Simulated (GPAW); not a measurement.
# Energy-loss spectra of InAs at finite momentum

What would EELS show for InAs at finite q? The cell comes from an older database entry, whose edges can differ from later determinations, mostly by under a per cent.

Program: GPAW 26.7.0. Level of theory: DFT, PBE, plane-wave PAW (GPAW data sets), scalar-relativistic, RPA, finite momentum transfer. Results are calculated unless marked as measured.

The database entry behind the starting cell differs from later determinations by our own check (about 0.4 % short), so it need not match the best structure at ambient conditions.

## Step 1: The starting structure

It takes space group F-43m (No. 216, cubic). The conventional cell has a = 6.036 Å, b = 6.036 Å, c = 6.036 Å, α = 90.00°, β = 90.00°, γ = 90.00°. Nearest to In lie 4 As at 2.61 Å. Nearest to As lie 4 In at 2.61 Å. Farther neighbours are not listed.

As a file:

```cif
data_structure
_symmetry_space_group_name_H-M 'F-43m'
_symmetry_Int_Tables_number 216
_cell_length_a 6.0360
_cell_length_b 6.0360
_cell_length_c 6.0360
_cell_angle_alpha 90.000
_cell_angle_beta 90.000
_cell_angle_gamma 90.000
_cell_volume 219.91
loop_
_atom_site_label
_atom_site_type_symbol
_atom_site_symmetry_multiplicity
_atom_site_Wyckoff_symbol
_atom_site_fract_x
_atom_site_fract_y
_atom_site_fract_z
_atom_site_occupancy
In1 In 4 a 0.00000 0.00000 0.00000 1
As1 As 4 c 0.25000 0.25000 0.25000 1
```

## Step 2: Ground state

The self-consistent density comes first; it also tells whether there is a gap, which decides the occupations and the need for a Drude term.

This step: DFT, PBE, plane-wave PAW (GPAW data sets), scalar-relativistic, ground state (GPAW 26.7.0).

The input, gs.py:

```python
from ase import Atoms
from ase.dft.bandgap import bandgap
from gpaw import GPAW, PW, FermiDirac

atoms = Atoms(['In', 'As'],
              cell=[[0.000000000000, 3.018000000000, 3.018000000000],
                    [3.018000000000, 0.000000000000, 3.018000000000],
                    [3.018000000000, 3.018000000000, 0.000000000000]],
              scaled_positions=[[0.000000000000, 0.000000000000, 0.000000000000],
                                [0.750000000000, 0.750000000000, 0.750000000000]],
              pbc=[True, True, True])
atoms.calc = GPAW(mode=PW(500), xc='PBE', kpts={'size': (7, 7, 7), 'gamma': True},
                  occupations=FermiDirac(0.05), maxiter=150, txt='gs.txt')
print('energy (eV)', atoms.get_potential_energy())
print('Fermi level (eV)', atoms.calc.get_fermi_level())
print('valence electrons', atoms.calc.get_number_of_electrons())
print('gap (eV)', bandgap(atoms.calc, output=None)[0])
print('direct gap (eV)', bandgap(atoms.calc, direct=True, output=None)[0])
atoms.calc.write('gs.gpw')
```

Launch:

```console
> OMP_NUM_THREADS=1 python gs.py
```

Numbers of over 12 decimals in the logs are rounded to 6 here.

The log of the run:

```text
__  _  _
 | _ |_)|_||  |
 |__||  | ||/\| - 26.7.0

Versions:
  Python: 3.12.14
  ASE:    3.29.0
  Numpy:  2.5.5
  Scipy:  1.18.1
  Libxc:  7.0.0

Input parameters:
  mode=PW(ecut=500.0),
  kpts=MonkhorstPack(size=(7, 7, 7), gamma=True),
  maxiter=150,
  occupations=Occupations(name='fermi-dirac', width=0.05, fixmagmom=False),
  xc=XC(name='PBE')

Diagonalizing LCAO Hamiltonian
Converting LCAO to pw mode

[...]
| band index |      eig [eV] | occ [0-2] |
|          0 |        -9.406 |     2.000 |
|        ... |               |           |
|          2 |        -9.406 |     2.000 |
|          3 |        -9.277 |     2.000 |
[...]
|         11 |         8.797 |     0.000 |
|         12 |         8.797 |     0.000 |

No gap
No difference between direct/indirect transitions

--- standard output ---
energy (eV) -7.884379
Fermi level (eV) 4.946205
valence electrons 18.0
gap (eV) 0.0
direct gap (eV) 0.0
[key lines of the parts left out:]
Converged in 9 steps
Free energy:      -7.884720
dipole moment: (-17.116733, -17.116733, -17.116733)  # |e|*Ang
```

It took 6.8 s on 1 thread of Arm Neoverse V2, shared host; peak memory 0.15 GiB.

Read-outs, printed or worked out from the files:

| Item | Value |
| --- | --- |
| energy | -7.884 eV |
| Fermi energy | 4.946 eV |
| electrons | 18 |

There are states at the Fermi level within the smearing, so the occupations stay smeared.

## Step 3: Bands for the response

The response needs many more empty bands than the density does.

This step: DFT, PBE, plane-wave PAW (GPAW data sets), scalar-relativistic, bands at fixed density (GPAW 26.7.0).

The input, nscf.py:

```python
from ase.dft.bandgap import bandgap
from gpaw import GPAW, FermiDirac

calc = GPAW('gs.gpw').fixed_density(kpts={'size': (10, 10, 10), 'gamma': True}, nbands=43, convergence={'bands': 37},
                                    occupations=FermiDirac(0.05), txt='nscf.txt')
print('gap (eV)', bandgap(calc, output=None)[0])
print('direct gap (eV)', bandgap(calc, direct=True, output=None)[0])
print('top band over the Fermi level (eV)', min(calc.get_eigenvalues(kpt=k)[36] for k in range(len(calc.get_ibz_k_points()))) - calc.get_fermi_level())
calc.write('full.gpw', mode='all')
```

Launch:

```console
> OMP_NUM_THREADS=1 python nscf.py
```

The log of the run:

```text
Diagonalizing LCAO Hamiltonian
Converting LCAO to pw mode
convergence criteria:
- Maximum integral of absolute [eigenst]ate change: 4e-08 eV^2 / valence electron
maximum number of iterations: 150

SCF iterations
|iter     |      energy | eigst |  dens |
|iter:   1||             | +3.63 |       |
|iter:   2||             | +2.15 |       |
|iter:   3||             | +1.21 |       |
[...]
|iter:  14||             | -6.77 |       |
|iter:  15||             | -7.24 |       |
|iter:  16||             | -7.68c|       |
SCF steps: 16
  __  _  _
 | _ |_)|_||  |
 |__||  | ||/\| - 26.7.0

Versions:
  Python: 3.12.14
  ASE:    3.29.0
  Numpy:  2.5.5
  Scipy:  1.18.1
  Libxc:  7.0.0

Input parameters:
  mode=PW(ecut=500.0),
  convergence={'bands': 37},
  gpts=array([24, 24, 24]),
  kpts=MonkhorstPack(size=(10, 10, 10), gamma=True),
  maxiter=150,
  nbands=43,
  occupations=Occupations(name='fermi-dirac', width=0.05, fixmagmom=False),
  parallel={},
  xc=XC(name='PBE')

--- standard output ---
gap (eV) 0.0
direct gap (eV) 0.0
top band over the Fermi level (eV) 30.175315
```

Wall time 67 s (1 thread); peak memory 0.21 GiB.

## Step 4: Loss at finite momentum

The inverse dielectric function at finite momentum is what electrons and inelastic X-rays measure.

This step: DFT, PBE, plane-wave PAW (GPAW data sets), scalar-relativistic, RPA, finite momentum transfer (GPAW 26.7.0).

The input, eels.py:

```python
import numpy as np
from gpaw.response.df import DielectricFunction

df = DielectricFunction('full.gpw', frequencies={'type': 'nonlinear', 'domega0': 0.03, 'omega2': 8},
                        ecut=60,
                        eta=0.1,
                        nbands=37,
                        txt='df.txt')
for i, q_c in enumerate([[0.1000000000, 0.0000000000, 0.0000000000], [0.2000000000, 0.0000000000, 0.0000000000], [0.5000000000, 0.0000000000, 0.0000000000]]):
    df.get_eels_spectrum(xc='RPA', q_c=np.array(q_c), filename=f'eels_{i}.csv')
```

Launch:

```console
> OMP_NUM_THREADS=1 python eels.py
```

The log of the run:

```text
Using integrator: PointIntegrator
NonLinearFrequencyDescriptor(from 0.000 to 49.462 eV, 464 points)
Nonperiodic BCs:  [False False False]
Using integrator: PointIntegrator
NonLinearFrequencyDescriptor(from 0.000 to 49.462 eV, 464 points)
Nonperiodic BCs:  [False False False]
Using integrator: PointIntegrator

Calculating chi0 body with:
    Ground state adapter containing:
    Number of spins: 1
    Number of kpoints: 1000
    Number of irreducible kpoints: 47
    Number of completely occupied states: 6
    Number of partially occupied states: 10

    Linear response parametrization:
    q_c: [0.1, 0.0, 0.0]
    Number of frequency points: 464
    Planewave cutoff: 60.0
    Number of bands: 37
    Number of planewaves: 59
    Broadening (eta): 0.1

Integrating chi0 body.

Symmetries of q_c:
    Direct symmetries (Uq -> q): 6
    Indirect symmetries (TUq -> q): 0
In total 6 allowed symmetries.

220 groups of equivalent kpoints. 78.0% reduction.

Integral kind: spectral function
```

Run time: 41 s. Hardware: 1 thread; peak memory 0.31 GiB.

This step gave:

| Item | Value |
| --- | --- |
| centre of weight of the strongest loss peak in the window | 13.90 eV |

The loss function −Im 1/ε(q,E) has structure finer than the step of the table below, so its rows give means over 1 eV, whole bins alone (the curve runs from 0 to 29.9 eV). Peaks (eV: height): q = 0.18 Å⁻¹ 14.4: 2.61; q = 0.36 Å⁻¹ 14.5: 2.37; q = 0.90 Å⁻¹ 17.1: 1.28, 18.3: 1.24, 20.3: 1.20, 26.4: 0.614.

The momentum lies along (-0.58, 0.58, 0.58); shown as far as the bands summed reach, 30 eV; sum at mesh points, not converged in k. Table of loss function −Im 1/ε(q,E) by energy loss; means over each step:

| energy loss (eV) | q = 0.18 Å⁻¹ | q = 0.36 Å⁻¹ | q = 0.90 Å⁻¹ |
| --- | --- | --- | --- |
| 1 | 0.00999 | 0.00372 | 0.00398 |
| 2 | 0.0245 | 0.0115 | 0.00335 |
| 3 | 0.0654 | 0.0383 | 0.0138 |
| 4 | 0.0608 | 0.0732 | 0.0344 |
| 5 | 0.104 | 0.0943 | 0.0691 |
| 6 | 0.122 | 0.111 | 0.0948 |
| 7 | 0.174 | 0.165 | 0.114 |
| 8 | 0.248 | 0.241 | 0.190 |
| 9 | 0.342 | 0.319 | 0.196 |
| 10 | 0.444 | 0.452 | 0.257 |
| 11 | 0.644 | 0.588 | 0.419 |
| 12 | 1.24 | 1.01 | 0.480 |
| 13 | 2.12 | 1.61 | 0.522 |
| 14 | 2.40 | 2.15 | 0.703 |
| 15 | 1.94 | 1.97 | 0.901 |
| 16 | 1.24 | 1.37 | 1.15 |
| 17 | 1.09 | 1.24 | 1.20 |
| 18 | 0.949 | 0.976 | 1.16 |
| 19 | 0.804 | 0.893 | 1.12 |
| 20 | 0.851 | 0.911 | 1.14 |
| 21 | 0.662 | 0.675 | 1.00 |
| 22 | 0.524 | 0.569 | 0.901 |
| 23 | 0.486 | 0.509 | 0.762 |
| 24 | 0.375 | 0.391 | 0.611 |
| 25 | 0.355 | 0.357 | 0.469 |
| 26 | 0.375 | 0.367 | 0.440 |
| 27 | 0.392 | 0.393 | 0.469 |
| 28 | 0.341 | 0.338 | 0.394 |
| 29 | 0.339 | 0.325 | 0.333 |

## Step 5: Results

| Item | Value |
| --- | --- |
| centre of weight of the strongest loss peak in the window (loss at finite momentum, q = 0.18 per Å) | 13.9 eV |

In words: At q = 0.18 Å⁻¹ the loss function has distinct maxima near 14.4 eV, 17.0 eV, 20.1 eV and 26.4 eV. Heights and fine structure depend on the k-mesh and the broadening typed. The window ends at 30 eV, and stronger loss can lie above it. 

[Machine, clock and banner lines and Python warnings are left out of the logs.]

[Logs are printed without paths, hosts, clocks, repeated set-up lines and the standing remarks that a program may print on its own settings, such as how far it seeks lower states.]

[Hosts, paths, dates, database ids (printed as entryN), source tags and the programs' standing remarks are cut or masked in the printed files.]
